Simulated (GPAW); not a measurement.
# Energy-loss spectra of Rb at finite momentum

What would EELS show for Rb at finite q? The cell comes from an older database entry, whose edges can differ from later determinations, mostly by under a per cent.

Calculated with GPAW 26.7.0; DFT, PBE, plane-wave PAW (GPAW data sets), scalar-relativistic, RPA, finite momentum transfer.

The database entry behind the starting cell lists a temperature near 78 K, so it need not match the best structure at ambient conditions.

## 1. The starting structure

Symmetry: Im-3m, No. 229, cubic system. Conventional cell: a = 5.605 Å, b = 5.605 Å, c = 5.605 Å, α = 90.00°, β = 90.00°, γ = 90.00°. Nearest to Rb lie 8 Rb at 4.85 Å.

## 2. Ground state

First the ground state: is it a metal or has it a gap?

This step: DFT, PBE, plane-wave PAW (GPAW data sets), scalar-relativistic, ground state (GPAW 26.7.0).

Input file gs.py:

```python
from ase import Atoms
from ase.dft.bandgap import bandgap
from gpaw import GPAW, PW, FermiDirac

atoms = Atoms(['Rb'],
              cell=[[-2.802500000000, 2.802500000000, 2.802500000000],
                    [2.802500000000, -2.802500000000, 2.802500000000],
                    [2.802500000000, 2.802500000000, -2.802500000000]],
              scaled_positions=[[0.000000000000, 0.000000000000, 0.000000000000]],
              pbc=[True, True, True])
atoms.calc = GPAW(mode=PW(500), xc='PBE', kpts={'size': (6, 6, 6), 'gamma': True},
                  occupations=FermiDirac(0.05), maxiter=150, txt='gs.txt')
print('energy (eV)', atoms.get_potential_energy())
print('Fermi level (eV)', atoms.calc.get_fermi_level())
print('valence electrons', atoms.calc.get_number_of_electrons())
print('gap (eV)', bandgap(atoms.calc, output=None)[0])
print('direct gap (eV)', bandgap(atoms.calc, direct=True, output=None)[0])
atoms.calc.write('gs.gpw')
```

Started as:

```console
$ OMP_NUM_THREADS=1 python gs.py
```

Numbers of over 12 decimals in the logs are rounded to 6 here.

Output:

```text
__  _  _
 | _ |_)|_||  |
 |__||  | ||/\| - 26.7.0

Versions:
  Python: 3.12.14
  ASE:    3.29.0
  Numpy:  2.5.5
  Scipy:  1.18.1
  Libxc:  7.0.0

Input parameters:
  mode=PW(ecut=500.0),
  kpts=MonkhorstPack(size=(6, 6, 6), gamma=True),
  maxiter=150,
  occupations=Occupations(name='fermi-dirac', width=0.05, fixmagmom=False),
  xc=XC(name='PBE')

Diagonalizing LCAO Hamiltonian
Converting LCAO to pw mode

       Rb

[...]
Fermi level: 1.313
Eigenvalues  # (at kpt = [0.000, 0.000, 0.000])
| band index |      eig [eV] | occ [0-2] |
|          0 |       -27.576 |     2.000 |
|          1 |       -11.630 |     2.000 |
|          2 |       -11.630 |     2.000 |
|          3 |       -11.630 |     2.000 |
|          4 |        -0.717 |     2.000 |

No gap
No difference between direct/indirect transitions

--- standard output ---
energy (eV) -0.888031
Fermi level (eV) 1.313297
valence electrons 9.0
gap (eV) 0.0
direct gap (eV) 0.0
[key lines of the parts left out:]
Converged in 8 steps
Free energy:      -0.895923
dipole moment: (-10.734543, -10.734543, -10.734543)  # |e|*Ang
```

Run time: 4.7 s. Hardware: 1 thread of Arm Neoverse V1, shared host; peak memory 0.14 GiB.

This step gave:

| Quantity | Value |
| --- | --- |
| energy | -0.8880 eV |
| Fermi energy | 1.313 eV |
| electrons | 9 |

There are states at the Fermi level within the smearing, so the occupations stay smeared.

## 3. Bands for the response

The response needs many more empty bands than the density does.

This step: DFT, PBE, plane-wave PAW (GPAW data sets), scalar-relativistic, bands at fixed density (GPAW 26.7.0).

Input file nscf.py:

```python
from ase.dft.bandgap import bandgap
from gpaw import GPAW, FermiDirac

calc = GPAW('gs.gpw').fixed_density(kpts={'size': (11, 11, 11), 'gamma': True}, nbands=75, convergence={'bands': 69},
                                    occupations=FermiDirac(0.05), txt='nscf.txt')
print('gap (eV)', bandgap(calc, output=None)[0])
print('direct gap (eV)', bandgap(calc, direct=True, output=None)[0])
print('top band over the Fermi level (eV)', min(calc.get_eigenvalues(kpt=k)[68] for k in range(len(calc.get_ibz_k_points()))) - calc.get_fermi_level())
calc.write('full.gpw', mode='all')
```

Started as:

```console
$ OMP_NUM_THREADS=1 python nscf.py
```

Output:

```text
Diagonalizing LCAO Hamiltonian
Converting LCAO to pw mode
convergence criteria:
- Maximum integral of absolute [eigenst]ate change: 4e-08 eV^2 / valence electron
maximum number of iterations: 150

SCF iterations
|iter     |      energy | eigst |  dens |
|iter:   1||             | +4.36 |       |
|iter:   2||             | +3.12 |       |
|iter:   3||             | +2.01 |       |
[...]
|iter:  20||             | -6.88 |       |
|iter:  21||             | -7.21 |       |
|iter:  22||             | -7.51c|       |
SCF steps: 22
  __  _  _
 | _ |_)|_||  |
 |__||  | ||/\| - 26.7.0

Versions:
  Python: 3.12.14
  ASE:    3.29.0
  Numpy:  2.5.5
  Scipy:  1.18.1
  Libxc:  7.0.0

Input parameters:
  mode=PW(ecut=500.0),
  convergence={'bands': 69},
  gpts=array([27, 27, 27]),
  kpts=MonkhorstPack(size=(11, 11, 11), gamma=True),
  maxiter=150,
  nbands=75,
  occupations=Occupations(name='fermi-dirac', width=0.05, fixmagmom=False),
  parallel={},
  xc=XC(name='PBE')

--- standard output ---
gap (eV) 0.0
direct gap (eV) 0.0
top band over the Fermi level (eV) 40.240024
```

Run time: 6.4 min. Hardware: 1 thread; peak memory 0.31 GiB.

## 4. Loss at finite momentum

At finite momentum transfer the loss function −Im 1/ε shows plasmons and single-particle transitions.

This step: DFT, PBE, plane-wave PAW (GPAW data sets), scalar-relativistic, RPA, finite momentum transfer (GPAW 26.7.0).

Input file eels.py:

```python
import numpy as np
from gpaw.response.df import DielectricFunction

df = DielectricFunction('full.gpw', frequencies={'type': 'nonlinear', 'domega0': 0.03, 'omega2': 8},
                        ecut=50,
                        eta=0.15,
                        nbands=69,
                        txt='df.txt')
for i, q_c in enumerate([[0.0909090909, 0.0000000000, 0.0000000000], [0.1818181818, 0.0000000000, 0.0000000000], [0.2727272727, 0.0000000000, 0.0000000000], [0.3636363636, 0.0000000000, 0.0000000000], [0.4545454545, 0.0000000000, 0.0000000000]]):
    df.get_eels_spectrum(xc='RPA', q_c=np.array(q_c), filename=f'eels_{i}.csv')
```

Started as:

```console
$ OMP_NUM_THREADS=1 python eels.py
```

Output:

```text
Using integrator: PointIntegrator
NonLinearFrequencyDescriptor(from 0.000 to 73.623 eV, 511 points)
Nonperiodic BCs:  [False False False]
Using integrator: PointIntegrator
NonLinearFrequencyDescriptor(from 0.000 to 73.623 eV, 511 points)
Nonperiodic BCs:  [False False False]
Using integrator: PointIntegrator

Calculating chi0 body with:
    Ground state adapter containing:
    Number of spins: 1
    Number of kpoints: 1331
    Number of irreducible kpoints: 56
    Number of completely occupied states: 4
    Number of partially occupied states: 5

    Linear response parametrization:
    q_c: [0.0909090909, 0.0, 0.0]
    Number of frequency points: 511
    Planewave cutoff: 50.0
    Number of bands: 69
    Number of planewaves: 73
    Broadening (eta): 0.15

Integrating chi0 body.

Symmetries of q_c:
    Direct symmetries (Uq -> q): 4
    Indirect symmetries (TUq -> q): 0
In total 4 allowed symmetries.

396 groups of equivalent kpoints. 70.247934% reduction.

Integral kind: spectral function
```

It took 5.6 min on 1 thread; peak memory 0.32 GiB.

This step gave:

| Quantity | Value |
| --- | --- |
| centre of weight of the strongest loss peak in the window | 3.501 eV |

The loss function −Im 1/ε(q,E) has structure finer than the step of the table below, so its rows give means over 1 eV, whole bins alone (the curve runs from 0 to 36 eV). Peaks (eV: height): q = 0.14 Å⁻¹ 3.5: 3.78, 21.5: 0.654; q = 0.29 Å⁻¹ 3.5: 2.82, 21.5: 0.647; q = 0.43 Å⁻¹ 3.5: 2.42, 21.5: 0.625; q = 0.58 Å⁻¹ 3.7: 1.92, 21.3: 0.591, 25.9: 0.472; q = 0.72 Å⁻¹ 3.9: 1.35, 21.3: 0.548, 25.9: 0.446.

The momentum lies along (0.00, 0.71, 0.71); sum at mesh points, not converged in k. The loss function −Im 1/ε(q,E) by energy loss; means over each step:

| energy loss (eV) | q = 0.14 Å⁻¹ | q = 0.29 Å⁻¹ | q = 0.43 Å⁻¹ | q = 0.58 Å⁻¹ | q = 0.72 Å⁻¹ |
| --- | --- | --- | --- | --- | --- |
| 1 | 0.0338 | 0.0471 | 0.0665 | 0.0790 | 0.0852 |
| 2 | 0.161 | 0.133 | 0.139 | 0.188 | 0.207 |
| 3 | 1.57 | 1.35 | 1.00 | 0.585 | 0.382 |
| 4 | 1.70 | 1.58 | 1.44 | 1.34 | 1.05 |
| 5 | 0.496 | 0.589 | 0.664 | 0.636 | 0.608 |
| 6 | 0.264 | 0.284 | 0.310 | 0.340 | 0.334 |
| 7 | 0.236 | 0.265 | 0.306 | 0.321 | 0.309 |
| 8 | 0.143 | 0.163 | 0.222 | 0.321 | 0.357 |
| 9 | 0.0669 | 0.0676 | 0.0647 | 0.0846 | 0.177 |
| 10 | 0.0367 | 0.0383 | 0.0400 | 0.0424 | 0.0575 |
| 11 | 0.0256 | 0.0230 | 0.0224 | 0.0251 | 0.0379 |
| 12 | 0.0187 | 0.0188 | 0.0197 | 0.0240 | 0.0272 |
| 13 | 0.0728 | 0.0705 | 0.0669 | 0.0625 | 0.0611 |
| 14 | 0.111 | 0.110 | 0.109 | 0.106 | 0.102 |
| 15 | 0.135 | 0.132 | 0.126 | 0.118 | 0.110 |
| 16 | 0.171 | 0.164 | 0.154 | 0.142 | 0.128 |
| 17 | 0.156 | 0.152 | 0.147 | 0.138 | 0.128 |
| 18 | 0.159 | 0.158 | 0.154 | 0.147 | 0.137 |
| 19 | 0.229 | 0.224 | 0.215 | 0.203 | 0.188 |
| 20 | 0.191 | 0.190 | 0.188 | 0.184 | 0.176 |
| 21 | 0.433 | 0.436 | 0.430 | 0.415 | 0.390 |
| 22 | 0.332 | 0.325 | 0.316 | 0.301 | 0.281 |
| 23 | 0.264 | 0.263 | 0.261 | 0.256 | 0.244 |
| 24 | 0.320 | 0.316 | 0.312 | 0.304 | 0.289 |
| 25 | 0.387 | 0.380 | 0.370 | 0.359 | 0.341 |
| 26 | 0.404 | 0.397 | 0.384 | 0.370 | 0.351 |
| 27 | 0.252 | 0.250 | 0.244 | 0.238 | 0.230 |
| 28 | 0.301 | 0.298 | 0.292 | 0.284 | 0.274 |
| 29 | 0.356 | 0.351 | 0.342 | 0.331 | 0.318 |
| 30 | 0.368 | 0.361 | 0.351 | 0.340 | 0.325 |
| 31 | 0.312 | 0.306 | 0.298 | 0.291 | 0.282 |
| 32 | 0.216 | 0.214 | 0.211 | 0.209 | 0.206 |
| 33 | 0.186 | 0.186 | 0.185 | 0.185 | 0.185 |
| 34 | 0.185 | 0.186 | 0.185 | 0.186 | 0.187 |
| 35 | 0.200 | 0.200 | 0.201 | 0.201 | 0.202 |

## 5. What came out

| Item | Value |
| --- | --- |
| centre of weight of the strongest loss peak in the window (loss at finite momentum, q = 0.14 per Å) | 3.50 eV |

What this shows: At q = 0.14 Å⁻¹ the loss function has distinct maxima near 3.5 eV, 21.4 eV, 25.9 eV and 29.3 eV. Loss at finite momentum: the centre of weight of the main loss peak, taken over the points above half height, moves from 3.5 eV at q = 0.14 Å⁻¹ to 4.1 eV at 0.72 Å⁻¹. Heights and fine structure depend on the k-mesh and the broadening typed. The window ends at 36 eV, and stronger loss can lie above it. 

[Machine, clock and banner lines and Python warnings are left out of the logs.]

[Logs are printed without paths, hosts, clocks, repeated set-up lines and the standing remarks that a program may print on its own settings, such as how far it seeks lower states.]

[Hosts, paths, dates, database ids (printed as entryN), source tags and the programs' standing remarks are cut or masked in the printed files.]
